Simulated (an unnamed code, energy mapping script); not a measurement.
**BaMn2As2: J from the energies of magnetic orders**

How strongly do the moments of BaMn2As2 couple under PBE? The plan is to run several orders and fit a Heisenberg model.

Method: PBE; plane waves, collinear spin, no spin–orbit coupling, in the unnamed code.

In doubt: warnings of the run leave room for a lower electronic state (steps 2, 3), so energies may not be the lowest and differences between runs may mislead.

### Step 1. The starting structure

It takes space group I4/mmm (No. 139, tetragonal). The conventional cell has a = 4.264 Å, b = 4.264 Å, c = 13.381 Å, α = 90.00°, β = 90.00°, γ = 90.00°. Nearest to Ba lie 8 As at 3.54 Å. Nearest to Mn lie 4 As at 2.61 Å. Nearest to As lie 4 Mn at 2.61 Å and 4 Ba at 3.54 Å. Farther neighbours are not listed.

The cell comes from a database of computed structures, and need not be the one that the compound takes in experiment.

A plain semilocal functional is the cheapest rung. It tends to spread open shells too far.

### Step 2. Probe run

One run in the crystal's own cell, under PBE with U = 3.6 eV on Mn d, ortho-atomic projectors, shows which elements keep a moment. Transition or f elements with 0.3 μB or more enter the spin model; moments induced on other atoms do not.

input.yaml reads:

```yaml
crystal:
  lattice:
    - [-2.131839755, 2.131839755, 6.690485524]
    - [2.131839755, -2.131839755, 6.690485524]
    - [2.131839755, 2.131839755, -6.690485524]
  atoms:
    - { symbol: Ba, position: [0.0, 0.0, 0.0] }
    - { symbol: Mn, position: [0.75, 0.25, 0.5], spin: 3.5 }
    - { symbol: Mn, position: [0.25, 0.75, 0.5], spin: 3.5 }
    - { symbol: As, position: [0.63807672, 0.63807672, 0.0] }
    - { symbol: As, position: [0.36192328, 0.36192328, 0.0] }
magnetization:
  spin_polarized: true
kpoints:
  mp_grid: { grid: [10, 10, 10] }
hamiltonian:
  xc: pbe
  hubbard:
    sites: [{ species: Mn, l: d, u_eff: 3.6 }]
    projectors: ortho-atomic
scf:
  occupations: { method: fermi_dirac, width: 0.1 }
output:
  eigenvalues: true
```

Run with:

```sh
$ dft run input.yaml --threads 4 --pin off --max-ram 8192MiB --backend cpu --events-out ev --progress --plain --runs-dir out
```

Numbers of over 12 decimals in the logs are rounded to 6 here.

Log:

```text
basis.fft_grid_basis auto: the FFT boxes are laid along the combinations [[1, 0, 1], [0, 1, 1], [0, 0, 1]] of the cell's own vectors, 4.264, 4.264 and 7.338 Å long. The dense box has 30×30×50 points. Along the cell's own vectors, as sized, it would have 50×50×50, 2.78 times as many. Of the 16 symmetry operations that the crystal satisfies within crystal.symmetry.tolerance (time reversal apart; of a slab, those that k [...]
Engine: dft, aarch64-unknown-linux-gnu
Pseudopotentials: kind: paw
Pseudopotential: Ba, paw, valence charge 10, recommended cutoff 420 eV (normal), Ba.paw
Pseudopotential: Mn, paw, valence charge 15, recommended cutoff 420 eV (normal), Mn.paw
Pseudopotential: As, paw, valence charge 15, recommended cutoff 420 eV (normal), As.paw
Functional definition: PBE
  parameter kappa = 0.804
  parameter beta = 0.066725
  exchange = pbe_x(kappa = kappa, mu = beta*pi^2/3)
  correlation = pbe_c(beta = beta)
Crystal: 5 atoms, lattice volume = 121.626 Å³
Basis set: ecut = 420 eV, 2383 PW (Γ), FFT grids on a1+a3, a2+a3, a3
Bands: 47, of which v1, the nominal top of the filled ones, is band 35 counted from 1 (34 counted from 0)
Symmetry: 16 space group operations
Space group: I4/mmm (ITA 139), of the structure as read, at distance tolerance 5.0e-5 Å
Magnetic group: BNS 139.531 (UNI 1191), of the structure as read, at distance tolerance 5.0e-5 Å
k-points: 102 of 1000
Non-local potential: Ba, projectors of the file, l = 0: 3, l = 1: 2, l = 2: 2, l = 3: 2
Non-local potential: Mn, projectors of the file, l = 0: 3, l = 1: 2, l = 2: 3, l = 3: 1
Non-local potential: As, projectors of the file, l = 0: 2, l = 1: 2, l = 2: 3, l = 3: 1
PAW form: soft (Blöchl's): semilocal exchange-correlation on the pseudo side does not see the compensation charge
PAW one-centre angular grid: Ba, 194 points (default); XC on 64 Gauss nodes
PAW one-centre angular grid: Mn, 590 points (default); XC on 64 Gauss nodes
PAW one-centre angular grid: As, 590 points (default); XC on 64 Gauss nodes
Initial density: superposition of atomic densities (chi_scale 0.1, normalization cell, long waves kept (reshape's long-wave potential 0.03 eV rms))
Starting moments: Σ|m| = 7 μB on 2 of 5 sites
Initial wavefunctions: pseudopotential atomic-orbital guess
Functional: x = pbe(κ = 0.804, μ = 0.219515), c = pbe(β = 0.066725)
SCF iter   1: F=—  HF=-23459.297852 eV  |F-HF|=—  |Δ(HF+E_count)|=         —  Δρ=6.20e-2 (↑6.20e-2 ↓2.45e-2)  dr2=4.62e0  dr2_m=1.56e0  M=8.508 μB ∫|m|=8.707 μB  β_m=1.00  ethr=3.10e-3  ⟨swp⟩=9.9  Hψ=44331  notcnv=0  defer=27
preconditioner: auto → Kerker (q_TF=auto, 2.488 Å⁻¹)  [metal: Δε(μ)=0.002 eV  Ē_g=8.762 eV  σ=0.100 eV  W_gap=0.01  n_scr=32 (ndim 8)  ℏωp=19.0 eV  f_vac=0.000  D(μ)=4.29/eV (n_scr^D=32)]
[...]
SCF iter  18: F=-23459.669196 eV  HF=-23459.669196 eV  |F-HF|=8.22e-10  |Δ(HF+E_count)|=   6.12e-9  Δρ=5.94e-7 (↑5.91e-7 ↓5.94e-7)  dr2=1.94e-9  dr2_m=2.03e-11  M=9.652 μB ∫|m|=9.819 μB  ethr=4.71e-11  ⟨swp⟩=1.9  Hψ=26750  notcnv=0
SCF 1 converged in 18 iterations: F = -23459.669196 eV  dr2 = 1.94e-9
[...]
WARN: an SCF from antiferromagnetic starting moments (0.00, -4.40, 4.40, 0.00, 0.00 Bohr magnetons, atom by atom) was not made, by what the run has read of turns of its moments that order reads lower: the deck asks for what bars it, or types moments that do (magnetization.spin_polarized, in the input reference, names some of the keys), or the run goes by scf.lower_state_search: light, the default, which as a rule tries one only behind a close that has lost an order of both signs, or on which an open d or half-filled 4f shell of a PAW file has lost a moment that was set nearer to Hund's than to what is left; [rest of the remark cut]
SCF converged after 18 iterations
an eigenvalue changed by more than its tolerance at an iteration that met the thresholds in force, so the SCF went on 1 time: the last check found none over its tolerance
Magnetization: 9.6521 μB (39.8260 up, 30.1740 down)
Absolute magnetization: 9.8235 μB (∫|ρ↑−ρ↓|, with the PAW one-centre terms)
Spin contamination: 0.1602 ħ² per cell (⟨S²⟩ above its minimum at these occupations)
Per-site moments (μB) at R_I (Å): [(0.057351, 1.458589), (4.321590, 1.074693), (4.321590, 1.074693), (-0.000958831, 1.074693), (-0.000958831, 1.074693)]
Free energy (F): -23459.669196 eV
Harris-Foulkes:  -23459.669196 eV  (|F-HF|=8.22e-10)
Internal energy: -23459.621772 eV  (E = F + TS)
E sigma→0 (E₀):  -23459.645484 eV
Entropy (-TS):   -0.047424 eV (-9.485 meV/atom)
Fermi energy:    10.770185 eV
--- Per-component energies (eV) ---
  E_band       = -1132.277670
  E_kinetic    = 971.571279
  E_local      = -10046.989277  (includes V_loc(G=0)·N_el)
  E_nonlocal   = -782.165563
  E_hartree    = 4752.777983
  E_xc         = -550.162423
  E_vxc        = -580.177356  (∫ρ·V_xc dr)
  E_hubbard    = 1.507346  (on-site DFT+U / exact-exchange correction)
  E_vhub       = -16.267164  (the Hubbard potential's part of the band-sum identity)
  E_paw        = -11506.884907  (= ΣΔE_a)
  E_vpaw       = -183.803061  (= ΣTr[D̂ρ^β])
  E_aug_tail   = -0.000007  (compensation charges beyond the density's cutoff)
  E_ewald      = -6299.276204
  E_smearing   = -0.047424  (= −TS)
  E_closure    = 0.000000  (closes the sum)
  Σ components = -23459.669196   (vs F -23459.669196, Δ=0.00e0)
--- Band table (eV; the first three rows and the last of 204) ---
  k-point 0 ↑: bands = [... 31 lower, 5.3674, 5.7834, 6.1197, 6.6436, 8.3195, 8.3195, 10.8796, 10.8796, ... 8 higher]
  k-point 1 ↑: bands = [... 31 lower, 5.3621, 5.7239, 5.9095, 6.6879, 8.1038, 8.2063, 10.0690, 10.1444, ... 8 higher]
  k-point 2 ↑: bands = [... 31 lower, 5.4518, 5.5403, 5.5767, 6.6852, 7.7645, 7.8833, 9.4010, 9.4807, ... 8 higher]
  k-point 101 ↓: bands = [... 31 lower, 10.8310, 11.2883, 12.5209, 12.9858, 12.9858, 13.0887, 13.2860, 13.7518, ... 8 higher]
Occupation matrices written to <dir>
```

Elapsed: 30 s, on 4 threads of Arm Neoverse V2, shared host; peak memory 1.2 GiB.

Spin moment in the sphere by atom:

| atom | spin moment in the sphere (μB) |
| --- | --- |
| Ba1 | 0.06 |
| Mn2 | 4.32 |
| Mn3 | 4.32 |
| As4 | 0.00 |
| As5 | 0.00 |

The run ends ferromagnetic; Mn carries the moments.

### Step 3. Order 1: parallel, cell A of 5 atoms

The parallel order is the zero of energy for this cell and mesh.

This run holds the same structure in another cell (a 7.338 → 4.264 Å, b 7.338 → 4.264 Å, α 146.2 → 106.9°, β 146.2 → 106.9°, γ 48.5 → 90.0°).

input.yaml reads:

```yaml
crystal:
  lattice:
    - [0.0, -4.26367951, 0.0]
    - [4.26367951, 0.0, 0.0]
    - [-2.131839755, 2.131839755, 6.690485524]
  atoms:
    - { symbol: Ba, position: [0.0, 0.0, 0.0] }
    - { symbol: Mn, position: [0.75, 0.25, 0.5], spin: 3.5 }
    - { symbol: Mn, position: [0.25, 0.75, 0.5], spin: 3.5 }
    - { symbol: As, position: [0.63807672, 0.63807672, 0.27615344] }
    - { symbol: As, position: [0.36192328, 0.36192328, 0.72384656] }
magnetization:
  spin_polarized: true
kpoints:
  mp_grid: { grid: [7, 7, 7] }
hamiltonian:
  xc: pbe
scf:
  occupations: { method: fermi_dirac, width: 0.1 }
output:
  eigenvalues: true
  write_density: true
  write_potential: true
  elf: true
  volumetric_format: npy
```

Log:

```text
[...]
Crystal: 5 atoms, lattice volume = 121.626 Å³
Basis set: ecut = 420 eV, 2383 PW (Γ)
Bands: 47, of which v1, the nominal top of the filled ones, is band 35 counted from 1 (34 counted from 0)
Symmetry: 16 space group operations
[...]
k-points: 40 of 343
[...]
Starting moments: Σ|m| = 7 μB on 2 of 5 sites
[...]
SCF iter   1: F=—  HF=-23461.786015 eV  |F-HF|=—  |Δ(HF+E_count)|=         —  Δρ=4.53e-2 (↑4.53e-2 ↓2.32e-2)  dr2=3.64e0  dr2_m=9.14e-1  M=7.868 μB ∫|m|=8.199 μB  β_m=0.30  ethr=3.10e-3  ⟨swp⟩=10.4  Hψ=17782  notcnv=0  defer=10
[...]
SCF iter  13: F=-23461.945810 eV  HF=-23461.945810 eV  |F-HF|=4.52e-8  |Δ(HF+E_count)|=  3.57e-10  Δρ=3.67e-6 (↑1.90e-6 ↓3.67e-6)  dr2=5.16e-8  dr2_m=1.28e-9  M=7.834 μB ∫|m|=8.223 μB  ethr=1.33e-10  ⟨swp⟩=9.9  Hψ=14265  notcnv=0
SCF 1 converged in 13 iterations: F = -23461.945810 eV  dr2 = 5.16e-8
[...]
SCF converged after 13 iterations
Magnetization: 7.8338 μB (38.9169 up, 31.0831 down)
Absolute magnetization: 8.2251 μB (∫|ρ↑−ρ↓|, with the PAW one-centre terms)
[...]
Per-site moments (μB) at R_I (Å): [(0.054351, 1.458589), (3.621744, 1.074693), (3.621744, 1.074693), (-0.062770, 1.074693), (-0.062770, 1.074693)]
Free energy (F): -23461.945810 eV
[...]
Internal energy: -23461.798352 eV  (E = F + TS)
E sigma→0 (E₀):  -23461.872081 eV
Entropy (-TS):   -0.147458 eV (-29.492 meV/atom)
Fermi energy:    10.286917 eV
[...]
--- Band table (eV; the first three rows and the last of 80) ---
  k-point 0 ↑: bands = [... 31 lower, 7.8976, 7.9435, 8.5653, 8.9190, 8.9190, 9.1328, 10.6982, 11.2178, ... 8 higher]
  k-point 1 ↑: bands = [... 31 lower, 7.8827, 8.0028, 8.5654, 8.9501, 8.9501, 9.1328, 10.7397, 10.9220, ... 8 higher]
  k-point 2 ↑: bands = [... 31 lower, 7.8504, 8.1991, 8.5656, 9.0233, 9.0233, 9.1328, 10.0589, 10.8322, ... 8 higher]
  k-point 39 ↓: bands = [... 31 lower, 10.2823, 10.3849, 10.4575, 11.4619, 11.5500, 11.6614, 11.7200, 12.6171, ... 8 higher]
```

Wall time 10 s (4 threads); peak memory 0.68 GiB.

Spin moment in the sphere by atom:

| atom | spin moment in the sphere (μB) |
| --- | --- |
| Ba1 | 0.05 |
| Mn2 | 3.62 |
| Mn3 | 3.62 |
| As4 | -0.06 |
| As5 | -0.06 |

The run ends ferromagnetic.

Spin density in the ac plane of the conventional cell at fractional y = 0.000, with atoms of Ba and Mn and As within 0.2 Å of it.

Ten even steps from '_' (0.0 e/Å³) to '@' (5.1 e/Å³), each cell a mean:
```
____________________________
____________________________
____________________________
____________________________
____________....____________
__________::##@@==..________
__________..++**--__________
____________________________
____________________________
____________________________
____________________________
____________________________
____________________________
____________________________
____________________________
____________________________
____________....____________
__________::##@@==..________
__________..++**--__________
____________________________
____________________________
____________________________
____________________________
____________________________
```
Columns run along a (4.3 Å), rows up along c (13.4 Å), edges of the conventional cell, whose origin can differ from the input's. Atoms in or near the plane, at fractional coordinates: Ba at (0.00, 0.00), Mn at (0.50, 0.75), Mn at (0.50, 0.25), As at (0.00, 0.64), As at (0.00, 0.36).

ELF in the ac plane of the conventional cell at fractional y = 0.000, with atoms of Ba and Mn and As within 0.2 Å of it. It is the smooth field of the valence electrons, not physical close to the nuclei.

Ten even steps from '_' (0.03) to '@' (0.85), each cell a mean:
```
--**@@@@++________::##@@%%==
@@@@##==..__________::**%%@@
--::..____........______..::
______..................____
..........::------..........
----::..::++%%@@##==..::----
****++--::==##%%**--::==****
==++##**==::::::::::++##**==
::--**####==::..--++####++::
++**##%%##==::..::++##%%##++
######**==::____..--++######
----::....__________..::::--
++====--..________..::--====
##%%%%##++::..__..==**##%%%%
--++##%%##==::..--**####**==
::--**##**--....::++####++::
++****++--::----::::==****++
++++==::::++%%@@##--..--++++
--::::..::==##%%**--....::--
............::::............
______................______
++==::..____......____..--++
@@@@@@**::________..==##@@@@
..==@@@@++..______--%%@@##::
```
Columns run along a (4.3 Å), rows up along c (13.4 Å), edges of the conventional cell, whose origin can differ from the input's. Atoms in or near the plane, at fractional coordinates: Ba at (0.00, 0.00), Mn at (0.50, 0.75), Mn at (0.50, 0.25), As at (0.00, 0.64), As at (0.00, 0.36).

### Step 4. Order 2: compensated +−, cell A of 5 atoms

This order reverses 4 of the 4 neighbours at 3.02 Å, 0 of the 4 neighbours at 4.26 Å and 0 of the 4 neighbours at 6.03 Å, counted for an average magnetic atom.

Changes to input.yaml since step 3:

```diff
@@ -8,3 +8,3 @@
     - { symbol: Mn, position: [0.75, 0.25, 0.5], spin: 3.5 }
-    - { symbol: Mn, position: [0.25, 0.75, 0.5], spin: 3.5 }
+    - { symbol: Mn, position: [0.25, 0.75, 0.5], spin: -3.5 }
     - { symbol: As, position: [0.63807672, 0.63807672, 0.27615344] }
```

Log:

```text
[...]
Crystal: 5 atoms, lattice volume = 121.626 Å³
Basis set: ecut = 420 eV, 2383 PW (Γ)
Bands: 47, of which v1, the nominal top of the filled ones, is band 35 counted from 1 (34 counted from 0)
Symmetry: 8 space group operations
[...]
k-points: 40 of 343 (time reversal used)
[...]
Starting moments: Σ|m| = 7 μB on 2 of 5 sites
Starting magnetic order: antiferromagnet; an inversion exchanges its spin sublattices: spin-degenerate at every k-point
[...]
SCF iter   1: F=—  HF=-23462.286181 eV  |F-HF|=—  |Δ(HF+E_count)|=         —  Δρ=3.47e-2 (↑3.47e-2 ↓3.47e-2)  dr2=2.82e0  dr2_m=8.84e-1  M=0.000 μB ∫|m|=8.129 μB  β_m=0.30  ethr=3.10e-3  ⟨swp⟩=9.6  Hψ=17554  notcnv=0  defer=38
[...]
SCF iter  13: F=-23462.662715 eV  HF=-23462.662715 eV  |F-HF|=6.94e-9  |Δ(HF+E_count)|=   1.08e-8  Δρ=1.22e-6 (↑9.40e-7 ↓1.22e-6)  dr2=8.63e-9  dr2_m=1.54e-10  M=-0.000 μB ∫|m|=8.278 μB  ethr=1.38e-10  ⟨swp⟩=10.1  Hψ=14799  notcnv=0
SCF 1 converged in 13 iterations: F = -23462.662715 eV  dr2 = 8.63e-9
[...]
SCF converged after 13 iterations
Magnetization: -0.0000 μB (35.0000 up, 35.0000 down)
Absolute magnetization: 8.2833 μB (∫|ρ↑−ρ↓|, with the PAW one-centre terms)
[...]
Per-site moments (μB) at R_I (Å): [(1.8497085916841653e-7, 1.458589), (3.695938, 1.074693), (-3.695941, 1.074693), (1.2274305668509496e-6, 1.074693), (1.2274305669604437e-6, 1.074693)]
Free energy (F): -23462.662715 eV
[...]
Internal energy: -23462.645106 eV  (E = F + TS)
E sigma→0 (E₀):  -23462.653910 eV
Entropy (-TS):   -0.017608 eV (-3.522 meV/atom)
Fermi energy:    10.345699 eV
[...]
--- Band table (eV; the first three rows and the last of 80) ---
  k-point 0 ↑: bands = [... 31 lower, 8.1461, 9.9680, 9.9680, 10.2189, 10.8313, 10.8844, 11.5865, 11.8148, ... 8 higher]
  k-point 1 ↑: bands = [... 31 lower, 8.1644, 9.9740, 9.9740, 10.0395, 10.5752, 11.1854, 11.5872, 11.7377, ... 8 higher]
  k-point 2 ↑: bands = [... 31 lower, 8.2043, 9.5739, 9.9890, 9.9890, 10.4660, 11.0888, 11.5889, 11.6569, ... 8 higher]
  k-point 39 ↓: bands = [... 31 lower, 7.8979, 8.3473, 8.5271, 9.1783, 10.5632, 10.9960, 11.4359, 11.6488, ... 8 higher]
```

The job ended after 17 s (4 threads; peak memory 0.67 GiB).

Spin moment in the sphere by atom:

| atom | spin moment in the sphere (μB) |
| --- | --- |
| Ba1 | 0.00 |
| Mn2 | 3.70 |
| Mn3 | -3.70 |
| As4 | 0.00 |
| As5 | 0.00 |

The run ends antiferromagnetic, 390.92 meV a magnetic atom below the parallel order of its cell (energies taken at zero occupation width, not the printed F).

Spin density in the ac plane of the conventional cell at fractional y = 0.000, with atoms of Ba and Mn and As within 0.2 Å of it.

Ten even steps from '0' (-5.2 e/Å³) to '9' (5.2 e/Å³), each cell a mean:
```
55555555555555
55555555555555
55555555555555
55555555555555
55555555555555
55555689755555
55555578655555
55455555555445
55444555554445
54444555544445
55545555554455
55555555555555
55555555555555
55555555555555
55555555555555
55555444445555
55544444444555
55444310244445
55444421344445
55444444444445
55544444444455
55555555555555
55555555555555
55555555555555
```
Columns run along a (4.3 Å), rows up along c (13.4 Å), edges of the conventional cell, whose origin can differ from the input's. Atoms in or near the plane, at fractional coordinates: Ba at (0.00, 0.00), Mn at (0.50, 0.75), Mn at (0.50, 0.25), As at (0.00, 0.64), As at (0.00, 0.36).

ELF in the ac plane of the conventional cell at fractional y = 0.000, with atoms of Ba and Mn and As within 0.2 Å of it. It is the smooth field of the valence electrons, not physical close to the nuclei.

Ten even steps from '_' (0.02) to '@' (0.85), each cell a mean:
```
--**@@@@++________::##@@%%==
@@@@##==..__________::**%%@@
--::..____........______..::
______..................____
..........::--==--::........
----::..::**%%@@##==..::----
****++--::==##%%**--::==****
==++##**==::::::::--++##**++
::--**####==::..--++####++::
++**##%%##==::..--++##%%##**
%%%%##**==::____..--++##%%%%
----::....__________..::----
++====--..________..::--==++
%%%%%%##++::..__..==**%%%%%%
--++##%%##==::..--**####**==
::--**##**--::..::++####++::
++**##++--::------::==******
**++==::::++%%@@##==::--++**
::::::..::++##%%**--....::::
............::::::..........
________..............______
++==::..____......____..--++
@@@@@@**::________..==%%@@@@
..==@@@@++..______--%%@@##::
```
Columns run along a (4.3 Å), rows up along c (13.4 Å), edges of the conventional cell, whose origin can differ from the input's. Atoms in or near the plane, at fractional coordinates: Ba at (0.00, 0.00), Mn at (0.50, 0.75), Mn at (0.50, 0.25), As at (0.00, 0.64), As at (0.00, 0.36).

(Continued in part 2 of 2.)

[Logs and program files are shortened in this print: banners, set-up blocks, solver, clock and traceback lines can be left out without a mark of their own.]

[Logs are printed without paths, hosts, clocks, repeated set-up lines and the standing remarks that a program may print on its own settings, such as how far it seeks lower states.]

[Hosts, paths, dates, database ids (printed as entryN), source tags and the programs' standing remarks are cut or masked in the printed files.]

[Where a cell is said to come from a database of computed structures, the database is the Materials Project.]
